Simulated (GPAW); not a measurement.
# Cost against accuracy in the optics of WS2 (Tungstenite), part 2 of 2

Aim: to see which settings the spectrum of WS2 (Tungstenite) depends on, and what each costs. The cell comes from an older database entry, whose edges can differ from later determinations, mostly by under a per cent.

GPAW 26.7.0; DFT, PBE, plane-wave PAW (GPAW data sets), scalar-relativistic, RPA, optical limit.

So far. Step 5 (Scissors of 0.75 eV): ε∞ goes from 9.88 to 8.60 and the main peak goes from 3.35 to 4.11 eV, at about the same cost.

The database entry behind the starting cell differs from later determinations by our own check (an axis about 1.4 % long against later determinations), so it need not match the best structure at ambient conditions.

## 6. Scissors of 1 eV (continued)

The runs together, line E ∥ x. The Im ε, E ∥ x by photon energy; read off at these points:

```
photon energy (eV)  base run  scissors of 1 eV
              0.00         0                 0
              0.50     0.113            0.0467
              1.00     0.290             0.103
              1.50     0.926             0.185
              2.00      2.72             0.344
              2.50      11.4             0.970
              3.00      15.4              2.77
              3.34      16.5              7.63
              3.50      16.1              11.5
              4.00      12.5              15.5
              4.33      11.4              16.7
              4.50      12.1              16.2
              4.65      13.3              15.0
              5.00      11.5              12.7
              5.50      7.96              12.1
              6.00      8.81              11.5
              6.50      7.43              8.00
              7.00      6.28              8.85
              7.50      5.81              7.45
              8.00      3.95              6.31
              8.50      4.04              5.81
              9.00      3.41              3.96
              9.50      3.91              4.05
             10.00      3.41              3.42
             10.50      3.10              3.92
             11.00      3.41              3.41
             11.50      3.19              3.11
             12.00      2.87              3.41
             12.50      2.33              3.20
             13.00      2.17              2.88
             13.50      2.09              2.34
```

ε∞ goes from 9.88 to 8.27 and the main peak goes from 3.35 to 4.35 eV, at about the same cost.

## 7. Scissors of 1.5 eV

df.py

```python
from gpaw.response.df import DielectricFunction

df = DielectricFunction('full.gpw', frequencies={'type': 'nonlinear', 'domega0': 0.03, 'omega2': 8},
                        ecut=70,
                        eta=0.12,
                        nbands=84,
                        eshift=1.5,
                        txt='df.txt')
for direction in ['x', 'z']:
    df.get_dielectric_function(xc='RPA', direction=direction, filename=f'df_{direction}.csv')
```

Launch:

```sh
> OMP_NUM_THREADS=1 python df.py
```

Numbers of over 12 decimals in the logs are rounded to 6 here.

The log of the run:

```text
Using integrator: PointIntegrator
NonLinearFrequencyDescriptor(from 0.000 to 105.287 eV, 545 points)
Nonperiodic BCs:  [False False False]
Using integrator: PointIntegrator
NonLinearFrequencyDescriptor(from 0.000 to 105.287 eV, 545 points)
Nonperiodic BCs:  [False False False]

Calculating chi0 body with:
    Ground state adapter containing:
    Number of spins: 1
    Number of kpoints: 432
    Number of irreducible kpoints: 50
    Number of completely occupied states: 26
    Number of partially occupied states: 26

    Linear response parametrization:
    q_c: [0.0, 0.0, 0.0]
[...]
Calculating chi0 optical extensions with:
    Ground state adapter containing:
    Number of spins: 1
    Number of kpoints: 432
    Number of irreducible kpoints: 50
    Number of completely occupied states: 26
    Number of partially occupied states: 26

    Linear response parametrization:
    Number of frequency points: 545
    Planewave cutoff: 70.0
    Number of bands: 84
    Number of planewaves: 149
    Broadening (eta): 0.12
Integrating chi0 head and wings.

Symmetries of q_c:
    Direct symmetries (Uq -> q): 12
    Indirect symmetries (TUq -> q): 0
In total 12 allowed symmetries.

50 groups of equivalent kpoints. 88.425926% reduction.

Integral kind: spectral function wings
```

Run time: 1.9 min. Hardware: 1 thread of Arm Neoverse V1, shared host; peak memory 0.83 GiB.

This step gave:

| Property | Result |
| --- | --- |
| electronic dielectric constant ε∞, mean over x, y and z (by symmetry where fewer were run) | 7.693 |
| main peak of Im epsilon, first axis | 4.857 eV |

The runs together, line E ∥ x. Im ε, E ∥ x against photon energy; read off at these points:

```
photon energy (eV)  base run  scissors of 1.5 eV
              0.00         0                   0
              0.50     0.113              0.0333
              1.00     0.290              0.0715
              1.50     0.926               0.122
              2.00      2.72               0.201
              2.50      11.4               0.357
              3.00      15.4               0.986
              3.34      16.5                3.74
              3.50      16.1                2.78
              4.00      12.5                11.5
              4.50      12.1                15.6
              4.65      13.3                15.0
              4.84      11.7                16.8
              5.00      11.5                16.3
              5.50      7.96                12.7
              6.00      8.81                12.2
              6.50      7.43                11.5
              7.00      6.28                8.03
              7.50      5.81                8.87
              8.00      3.95                7.47
              8.50      4.04                6.33
              9.00      3.41                5.81
              9.50      3.91                3.96
             10.00      3.41                4.06
             10.50      3.10                3.42
             11.00      3.41                3.93
             11.50      3.19                3.41
             12.00      2.87                3.11
             12.50      2.33                3.42
             13.00      2.17                3.20
             13.50      2.09                2.88
```

ε∞ goes from 9.88 to 7.69 and the main peak goes from 3.35 to 4.86 eV, at about the same cost.

## 8. The ladder

Times are for 1 thread of Arm Neoverse V1, shared host. Results by setting:

```
no.                       run  electronic dielectric constant ε∞, mean over x, y and z (by symmetry where fewer were run)  main peak of Im epsilon, first axis (eV)     time  memory (GiB)
  1  dielectric function, RPA                                                                                       9.882                                     3.353  1.8 min          0.83
  2       scissors of 0.25 eV                                                                                       9.400                                     3.604  1.8 min          0.83
  3        scissors of 0.5 eV                                                                                       8.978                                     3.857  1.8 min          0.83
  4       scissors of 0.75 eV                                                                                       8.604                                     4.111  1.7 min          0.83
  5          scissors of 1 eV                                                                                       8.269                                     4.354  1.8 min          0.83
  6        scissors of 1.5 eV                                                                                       7.693                                     4.857  1.9 min          0.83
```

## 9. Summary of results

| Quantity | Value |
| --- | --- |
| electronic dielectric constant ε∞, mean over x, y and z (by symmetry where fewer were run) (RPA) | 9.88 |
| main peak of Im epsilon, first axis | 3.35 eV |

**Reading.** ε∞ moves most in “scissors of 1.5 eV” (-22 %), “scissors of 1 eV” (-16 %) and “scissors of 0.75 eV” (-13 %). Local fields change the static value along x from 13.11 to 12.26 (-6 %). Across the runs of step 8 the electronic dielectric constant ε∞, mean over x, y and z (by symmetry where fewer were run) runs from 7.69 (scissors of 1.5 eV) to 9.88 (dielectric function, RPA). Excitons and phonon-assisted transitions are missing; PBE gaps are as a rule too small, which pulls the onset down and ε∞ up. Spin-orbit coupling is left out although heavy atoms are present. The sum runs over mesh points, so small or evenly spaced maxima can still be ripples of the mesh. In this version of GPAW the matrix elements of the optical limit are incomplete, which can lower ε − 1 by up to a tenth where first-row anions or d states rule, and shift it by more in d metals.

[Machine, clock and banner lines and Python warnings are left out of the logs.]

[Logs are printed without paths, hosts, clocks, repeated set-up lines and the standing remarks that a program may print on its own settings, such as how far it seeks lower states.]

[Hosts, paths, dates, database ids (printed as entryN), source tags and the programs' standing remarks are cut or masked in the printed files.]
